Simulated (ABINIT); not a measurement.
H4C (I-43m), treated twice.

```cif
data_structure
_symmetry_space_group_name_H-M 'P 1'
_symmetry_Int_Tables_number 1
_cell_length_a 4.2936
_cell_length_b 4.2936
_cell_length_c 4.2936
_cell_angle_alpha 109.471
_cell_angle_beta 109.471
_cell_angle_gamma 109.471
_cell_volume 60.93
loop_
_atom_site_label
_atom_site_type_symbol
_atom_site_fract_x
_atom_site_fract_y
_atom_site_fract_z
_atom_site_occupancy
H1 H 0.00000 0.00000 0.74631 1
H2 H 0.74631 0.00000 0.00000 1
H3 H 0.00000 0.74631 0.00000 1
H4 H 0.25369 0.25369 0.25369 1
C5 C 0.00000 0.00000 0.00000 1
```

The cell and positions are those that the Materials Project relaxed with its own functionals (PBE, PBE+U or r2SCAN), kept fixed.

The first (ABINIT, G0W0 on LDA, norm-conserving files, 4×4×4 mesh, 44 bands, screening to 106.1 eV, Godby-Needs plasmon pole) moved the gap on the mesh from 7.29 eV to 11.65 eV.

**Question.** What gap does the second give (ABINIT, evGW on LDA, norm-conserving files, 4×4×4 mesh, 44 bands, screening to 106.1 eV, Godby-Needs plasmon pole, carried to self-consistency)?

13.00 eV, that is +1.35 eV from the first. Updating W too weakens the screening and widens the gap further.

In the updated screening the q = 0 part is built from Kohn-Sham bands under a rigid shift, the other q from the quasiparticle levels.

Measured cost of this study's runs, whether or not they are used above (ABINIT, LDA, H4C, 5 atoms, cutoff 37 Ha), all on 4 MPI ranks of Arm Neoverse N1, shared host:

| run | k-mesh | bands | screening cutoff | frequencies | runs | wall time |
| --- | --- | --- | --- | --- | --- | --- |
| SCF | 6×6×6 | – | – | – | 1 | 11 s |
| states at fixed density | 4×4×4 | 48 | – | – | 1 | 14 s |
| screening | 4×4×4 | 44 | 3.9 Ha | plasmon pole | 1 | 7.3 s |
| G0W0 self-energy | 4×4×4 | 44 | 3.9 Ha | plasmon pole | 1 | 4.1 s |
| screening, one cycle | 4×4×4 | 44 | 3.9 Ha | plasmon pole | 6 | 3.6 to 7.8 s each |
| evGW self-energy, one cycle | 4×4×4 | 44 | 3.9 Ha | plasmon pole | 3 | 50 to 55 s each |

Each time is that of one step. Some steps read the files of earlier runs, which need not all be listed here.

[Paths, hosts, dates, memory and timing lines, banners, echoed tables and standing remarks are left out of the program output.]

[Logs are printed without paths, hosts, clocks, repeated set-up lines and the standing remarks that a program may print on its own settings, such as how far it seeks lower states.]

[Runs of the session that timed out or met a known fault of the program may be left out.]

[Hosts, paths, dates, database ids (printed as entryN), source tags and the programs' standing remarks are cut or masked in the printed files.]

[G0W0 gaps are taken among the corrected bands and points alone; a level outside them can change the order at an edge.]

[Where the unnamed code stands beside ABINIT at settings called matched, ABINIT's density can come from a denser mesh and the files from another edition; pairs whose starting gaps differed by over 0.03 eV were left out, so agreement reads better than it is.]
